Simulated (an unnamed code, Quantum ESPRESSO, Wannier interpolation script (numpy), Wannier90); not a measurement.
# TaW: spin Hall conductivity from Wannier functions, part 2 of 3

Wanted: a Wannier model of TaW with spin–orbit coupling and its spin Hall conductivity.

Quantum ESPRESSO and Wannier90; PBE, plane waves, spinors with spin–orbit coupling; Wannier interpolation.

So far. Step 2 (SCF on spinors): The run, held to time reversal, converged; its Fermi energy lies at 20.11 eV on this program's zero.

### 7. Check of the interpolation

Level of this step: PBE plane-wave DFT on spinors with spin-orbit coupling, PseudoDojo norm-conserving fully relativistic potentials; Wannier interpolation (Wannier90).

Before any sum the model is held against the path.

w.win

```
(the same file with)
geninterp = true
```

Command:

```
$ OMP_NUM_THREADS=1 postw90.x w > geninterp.out
```

Output:

```text
[excerpt: banners, tables of k-points and intermediate centres left out]
                                    SYSTEM
                                    ------
                              Lattice Vectors (Ang)
                    a_1     1.614129  -2.307025   0.000000
                    a_2     1.614129   2.307025   0.000000
                    a_3     0.000000   0.000000   4.521398
                   Unit Cell Volume:      33.67389  (Ang^3)
                        Reciprocal-Space Vectors (Ang^-1)
                    b_1     1.946309  -1.361750   0.000000
                    b_2     1.946309   1.361750  -0.000000
                    b_3    -0.000000   0.000000   1.389655
 *----------------------------------------------------------------------------*
 |   Site       Fractional Coordinate          Cartesian Coordinate (Ang)     |
 +----------------------------------------------------------------------------+
 | ta   1   0.00000   0.00000   0.00000   |    0.00000   0.00000   0.00000    |
 | w    1   0.50000   0.50000   0.50000   |    1.61413   0.00000   2.26070    |
 *----------------------------------------------------------------------------*
 *-------------------------------- POSTW90 -----------------------------------*
 |  Number of Wannier Functions               :                36             |
 |  Number of electrons per state             :                 1             |
 |  Scissor shift applied to conduction bands :             0.000             |
 |  Number of valence bands                   :       not defined             |
 |  Fermi energy (eV)                         :             0.000             |
 |  Output verbosity (1=low, 5=high)          :                 1             |
 |  Timing Level (1=low, 5=high)              :                 1             |
[... cut ...]
 *----------------------------------------------------------------------------*
 *------------------------Generic Band Interpolation--------------------------*
 |  Compute Properties at given k-points      :                 T             |
 |  Calculate band gradients                  :                 F             |
 |  Write data into a single file             :                 T             |
 *----------------------------------------------------------------------------*
 *---------------------------------- K-MESH ----------------------------------*
 +----------------------------------------------------------------------------+
 |                    Distance to Nearest-Neighbour Shells                    |
 |                    ------------------------------------                    |
 |          Shell             Distance (Ang^-1)          Multiplicity         |
 |          -----             -----------------          ------------         |
 +----------------------------------------------------------------------------+
 | The b-vectors are chosen automatically                                     |
 | The following shells are used:                       1,  2,  3             |
 +----------------------------------------------------------------------------+
 |                        Shell   # Nearest-Neighbours                        |
 |                        -----   --------------------                        |
 |                          1               2                                 |
 |                          2               4                                 |
 |                          3               2                                 |
 +----------------------------------------------------------------------------+
 | Completeness relation is fully satisfied [Eq. (B1), PRB 56, 12847 (1997)]  |
 +----------------------------------------------------------------------------+
 |                  b_k Vectors (Ang^-1) and Weights (Ang^2)                  |
 |                  ----------------------------------------                  |
 |            No.         b_k(x)      b_k(y)      b_k(z)        w_b           |
 |            ---        --------------------------------     --------        |
 +----------------------------------------------------------------------------+
 |                           b_k Directions (Ang^-1)                          |
 |                           -----------------------                          |
 |            No.           x           y           z                         |
 |            ---        --------------------------------                     |
 +----------------------------------------------------------------------------+
 Reading restart information from file w.chk :
 written on   at 21:05:04 ... done
 *---------------------------------------------------------------------------*
 |                      Generic Band Interpolation routines                  |
 *---------------------------------------------------------------------------*
 |                                All done.                                  |
 *---------------------------------------------------------------------------*
 *===========================================================================*
 *===========================================================================*
 All done: postw90 exiting
```

Wannier model against the run's bands. Electronic bands along the path, in eV, zero at the Fermi level; # counts the bands kept:

| point | #7 | #8 | #9 | #10 | #11 | #12 | #13 | #14 |
| --- | --- | --- | --- | --- | --- | --- | --- | --- |
| Γ | -0.14 | -0.14 | 0.07 | 0.07 | 0.57 | 0.57 | 1.64 | 1.64 |
| halfway | -1.27 | -1.27 | -0.81 | -0.81 | 0.42 | 0.42 | 1.53 | 1.53 |
| Y | -2.23 | -2.23 | 1.10 | 1.11 | 3.65 | 3.65 | 4.93 | 4.94 |
| halfway | -2.26 | -2.26 | 0.70 | 0.70 | 3.80 | 3.80 | 4.74 | 4.74 |
| C0 | -2.24 | -2.24 | -0.21 | -0.21 | 2.94 | 2.94 | 3.63 | 3.64 |
| halfway | -1.59 | -1.59 | -1.20 | -1.19 | -0.75 | -0.75 | 2.39 | 2.39 |
| Σ0 | -2.24 | -2.24 | -0.21 | -0.21 | 2.94 | 2.94 | 3.64 | 3.64 |
| halfway | -0.89 | -0.89 | -0.08 | -0.07 | 0.15 | 0.15 | 0.56 | 0.56 |
| Γ | -0.14 | -0.14 | 0.07 | 0.07 | 0.57 | 0.57 | 1.64 | 1.64 |
| halfway | -0.20 | -0.20 | -0.01 | -0.01 | 0.36 | 0.36 | 0.72 | 0.72 |
| Z | -0.78 | -0.76 | -0.55 | -0.55 | -0.20 | -0.20 | 2.08 | 2.08 |

The same for DFT:

| point | #7 | #8 | #9 | #10 | #11 | #12 | #13 | #14 |
| --- | --- | --- | --- | --- | --- | --- | --- | --- |
| Γ | -0.14 | -0.14 | 0.07 | 0.07 | 0.57 | 0.57 | 1.64 | 1.64 |
| Y | -2.22 | -2.22 | 1.29 | 1.29 | 3.56 | 3.56 | 4.66 | 4.66 |
| C0 | -2.25 | -2.25 | -0.24 | -0.24 | 2.71 | 2.71 | 3.42 | 3.42 |
| Σ0 | -2.25 | -2.25 | -0.24 | -0.24 | 2.71 | 2.71 | 3.42 | 3.42 |
| Γ | -0.14 | -0.14 | 0.07 | 0.07 | 0.57 | 0.57 | 1.64 | 1.64 |
| Z | -0.85 | -0.85 | -0.55 | -0.55 | -0.11 | -0.11 | 2.05 | 2.05 |

This step gave:

| Item | Value |
| --- | --- |
| miss along the path near the Fermi energy, r.m.s. | 0.0423 eV |
| miss along the path near the Fermi energy, largest | 0.1875 eV |

### 8. Sums over the zone

The spin Berry curvature peaks sharply where spin–orbit coupling splits states near the Fermi energy, so the sum is repeated on finer meshes, and a temperature smooths the occupation step.

A script takes Wannier90's subspace and gauge as they are, with no iterations of its own, and reads the exact spin matrices. Pairs of states closer than 0.02 eV are damped in the spin and orbital sums (the key broadening serves the optics alone). Meshes are rounded to multiples of the Wannier mesh, and the results are averaged over the point group, which imposes its zeros and equalities. 

berry.in

```
seed = w
model = wannier90
reduce_mesh = true
fermi_energy = 20.11339
temperature = 100
threads = 2
electrons = 11
meshes = 20 20 12  40 40 24  60 60 36
outer_window = 11.56 61.29
frozen_window = 11.56 23.11
broadening = 0.1
```

Command:

```
$ python berry.py berry.in
```

Output:

```text
Wannier interpolation of Berry-phase quantities

 bands 74, functions 36, k-points 75 (5 5 3), neighbours 8
 states in the outer window: 68 to 72; frozen: 10 to 18
 subspace: Omega_I = 33.9341 A^2 [...]; least singular value of the projections 3.48e-02; [...]; share on the trial orbitals 0.9601
 total spread 40.5915 A^2
   n      centre (A)                     spread (A^2)
   1    0.0005   -0.7141   -0.6390     1.0982
   2    0.9056   -0.0004    0.0001     1.1737
   3    0.0002    0.7144    0.6393     1.0963
   4    0.0002   -0.7137    0.6382     1.0978
   5    0.9052   -0.0002    0.0000     1.1850
   6    0.0002   -0.7130   -0.6391     1.0975
[...]
sums are averaged over 16 operations of the point group (8 with time reversal)
 Fermi level of the model for 11 electrons at 100 K: 20.1456 eV (+32 meV from the typed one)
 model ready after 16 s

 anomalous Hall conductivity at the Fermi level (S/cm)
   mesh            T = 0: yz          zx          xy    |  T: yz          zx          xy       seconds   points summed
   20   20   12          0.0         0.0         0.0  |         0.0         0.0         0.0      12.3      4800
   40   40   24          0.0         0.0         0.0  |         0.0         0.0         0.0      20.1      7875
   60   60   36          0.0         0.0         0.0  |         0.0         0.0         0.0      56.8     22575
 mesh 20 20 12: spin Hall z:xy x:yz y:zx    -435.4    -526.1    -577.0; orbital    4048.2    4492.2    4557.9; Nernst   0.000   0.000   0.000
 mesh 40 40 24: spin Hall z:xy x:yz y:zx    -456.3    -620.8    -573.1; orbital    4051.2    4546.5    4553.0; Nernst   0.000   0.000   0.000
 mesh 60 60 36: spin Hall z:xy x:yz y:zx    -479.0    -596.1    -564.6; orbital    4057.5    4576.2    4556.4; Nernst   0.000   0.000   0.000
 largest part removed by the averaging on the shifted mesh 20 20 12 (noise of model and mesh): ahc 15, shc 35, ohc 145

 at the Fermi level, T = 100 K: states below 10.998, density of states 1.542 /eV a cell
[...]
plasma energies xx yy zz (eV):    7.396    7.385    7.550
[...]
spin Hall conductivity ((hbar/e) S/cm); rows current, columns field
   x         0.0        0.0        0.0
             0.0        0.0     -596.1
             0.0      505.0        0.0
   y         0.0        0.0      719.6
             0.0        0.0        0.0
          -564.6        0.0        0.0
   z         0.0     -479.0        0.0
           740.6        0.0        0.0
             0.0        0.0        0.0
 orbital (atom-centred) Hall conductivity ((hbar/e) S/cm); rows current, columns field
   x         0.0        0.0        0.0
             0.0        0.0     4576.2
             0.0    -4915.6        0.0
   y         0.0        0.0    -4276.9
             0.0        0.0        0.0
          4556.4        0.0        0.0
   z         0.0     4057.5        0.0
         -4446.5        0.0        0.0
             0.0        0.0        0.0
[...]
done after 105 s
```

Run time: 1.8 min. Hardware: 2 threads; peak memory 0.43 GiB; 3.4 min of CPU time.

Counting electrons on the dense mesh moves the Fermi energy by +32 meV from the typed one; the mesh and smearing of the self-consistent run and the miss of the model all enter. All sums of the script use the moved value.

The model follows the run's bands within 1.5 eV of the Fermi energy to 42 meV r.m.s. and 188 meV at worst, inside the 50 and 400 meV that were set as limits.

On the meshes from coarse to fine the spin Hall component z:xy at 100 K reads -435, -456 and -479 (hbar/e) S/cm. The last step changes it by about 5 %, in the same direction as the step before and not much less, so it is still drifting.

T = 100 K, mesh [60, 60, 36]. The spin Hall conductivity by shift of the Fermi energy, zero at the neutral filling; values in (hbar/e) S/cm:

| shift of the Fermi energy (eV) | z:xy | x:yz | y:zx |
| --- | --- | --- | --- |
| -1.50 | -581 | -341 | -355 |
| -1.40 | -571 | -388 | -420 |
| -1.35 | -528 | -416 | -469 |
| -1.25 | -481 | -497 | -639 |
| -1.20 | -496 | -580 | -809 |
| -1.10 | -550 | -659 | -1077 |
| -1.00 | -373 | -638 | -728 |
| -0.95 | -222 | -537 | -348 |
| -0.85 | -41.3 | -342 | -17.5 |
| -0.75 | -57.1 | -143 | 135 |
| -0.70 | -195 | -102 | 18.4 |
| -0.60 | -476 | -116 | 10.7 |
| -0.55 | -600 | -120 | 0.4 |
| -0.45 | -728 | -149 | -45.5 |
| -0.35 | -644 | -188 | -155 |
| -0.30 | -634 | -182 | -203 |
| -0.20 | -485 | -240 | -338 |
| -0.10 | -422 | -407 | -448 |
| -0.05 | -431 | -517 | -516 |
| 0.00 | -479 | -596 | -565 |
| 0.05 | -536 | -693 | -591 |
| 0.10 | -621 | -779 | -653 |
| 0.20 | -796 | -877 | -844 |
| 0.30 | -897 | -926 | -990 |
| 0.35 | -920 | -961 | -1037 |
| 0.45 | -962 | -986 | -1133 |
| 0.55 | -927 | -904 | -1133 |
| 0.60 | -890 | -850 | -1047 |
| 0.70 | -876 | -749 | -922 |
| 0.75 | -841 | -694 | -816 |
| 0.85 | -932 | -778 | -744 |
| 0.95 | -923 | -786 | -731 |
| 1.00 | -885 | -787 | -944 |
| 1.10 | -754 | -775 | -803 |
| 1.20 | -678 | -772 | -755 |
| 1.25 | -633 | -767 | -740 |
| 1.35 | -568 | -732 | -716 |
| 1.40 | -546 | -726 | -707 |
| 1.50 | -532 | -695 | -696 |

The orbital current is built from atom-centred L of all projected shells; its size, and at times its sign, hang on that choice and on the model.

T = 100 K, mesh [60, 60, 36]. Orbital Hall conductivity against shift of the Fermi energy, zero at the neutral filling; values in (hbar/e) S/cm:

| shift of the Fermi energy (eV) | z:xy | x:yz | y:zx |
| --- | --- | --- | --- |
| -1.50 | 3353 | 2920 | 3666 |
| -1.40 | 3546 | 2982 | 3950 |
| -1.30 | 3968 | 2981 | 4187 |
| -1.20 | 4069 | 3144 | 4412 |
| -1.10 | 3954 | 3215 | 4483 |
| -1.00 | 3661 | 3206 | 4415 |
| -0.90 | 3795 | 3373 | 4192 |
| -0.80 | 3868 | 3530 | 4109 |
| -0.65 | 3920 | 3841 | 3825 |
| -0.55 | 3803 | 3899 | 3801 |
| -0.45 | 3843 | 4054 | 3884 |
| -0.35 | 3937 | 4160 | 4042 |
| -0.25 | 4019 | 4213 | 4289 |
| -0.15 | 4085 | 4278 | 4476 |
| -0.05 | 4050 | 4517 | 4530 |
| 0.00 | 4058 | 4576 | 4556 |
| 0.05 | 4092 | 4650 | 4585 |
| 0.15 | 4239 | 4708 | 4638 |
| 0.25 | 4318 | 4671 | 4686 |
| 0.35 | 4357 | 4671 | 4773 |
| 0.45 | 4397 | 4620 | 4847 |
| 0.55 | 4453 | 4463 | 4829 |
| 0.65 | 4497 | 4471 | 4792 |
| 0.80 | 4514 | 4549 | 4917 |
| 0.90 | 4484 | 4686 | 5034 |
| 1.00 | 4479 | 4686 | 4754 |
| 1.10 | 4454 | 4629 | 5422 |
| 1.20 | 4412 | 4535 | 5457 |
| 1.30 | 4329 | 4367 | 5496 |
| 1.40 | 4292 | 4154 | 5399 |
| 1.50 | 4319 | 3898 | 5254 |

Lorentzian half width 0.1 eV; sound only where both levels lie in the frozen window. Interband conductivity against photon energy:

| photon energy (eV) | Re xx (S/cm) | Re yy (S/cm) | Re zz (S/cm) |
| --- | --- | --- | --- |
| 0.000 | 1197 | 1245 | 1501 |
| 0.200 | 2017 | 2216 | 2748 |
| 0.400 | 1856 | 2278 | 3939 |
| 0.600 | 2284 | 2183 | 4062 |
| 0.800 | 2386 | 2242 | 3238 |
| 1.000 | 2726 | 2386 | 3218 |
| 1.200 | 3276 | 2830 | 3604 |
| 1.400 | 4093 | 3638 | 4326 |
| 1.600 | 5187 | 4562 | 5511 |
| 1.800 | 6188 | 5227 | 6184 |
| 2.000 | 6522 | 5490 | 6573 |
| 2.200 | 6676 | 5737 | 6920 |
| 2.400 | 7136 | 6237 | 7417 |
| 2.600 | 7352 | 6821 | 7714 |
| 2.800 | 7610 | 7181 | 7846 |
| 3.000 | 7954 | 7483 | 7862 |
| 3.200 | 8099 | 7907 | 7474 |
| 3.400 | 8046 | 8384 | 7103 |
| 3.600 | 7939 | 8232 | 7059 |
| 3.800 | 7672 | 7735 | 7059 |
| 4.000 | 7648 | 7480 | 7160 |
| 4.200 | 7851 | 7450 | 7417 |
| 4.400 | 8746 | 7808 | 7790 |
| 4.600 | 9068 | 8187 | 8541 |
| 4.800 | 10209 | 9118 | 9534 |
| 5.000 | 11903 | 11102 | 11383 |
| 5.200 | 12118 | 12147 | 12711 |
| 5.400 | 11717 | 12404 | 13566 |
| 5.600 | 12301 | 12812 | 15083 |
| 5.800 | 12255 | 11871 | 13975 |
| 6.000 | 11179 | 11057 | 12100 |

(Continued in part 3 of 3.)

[Logs and program files are shortened in this print: banners, set-up blocks, solver, clock and traceback lines can be left out without a mark of their own.]

[Logs are printed without paths, hosts, clocks, repeated set-up lines and the standing remarks that a program may print on its own settings, such as how far it seeks lower states.]

[Hosts, paths, dates, database ids (printed as entryN), source tags and the programs' standing remarks are cut or masked in the printed files.]

[Where a cell is said to come from a database of computed structures, the database is the Materials Project.]

[Lattice constants of own cells that a recipe calls measured were typed without a cited source.]

[This study's Quantum ESPRESSO runs used version 7.5.]
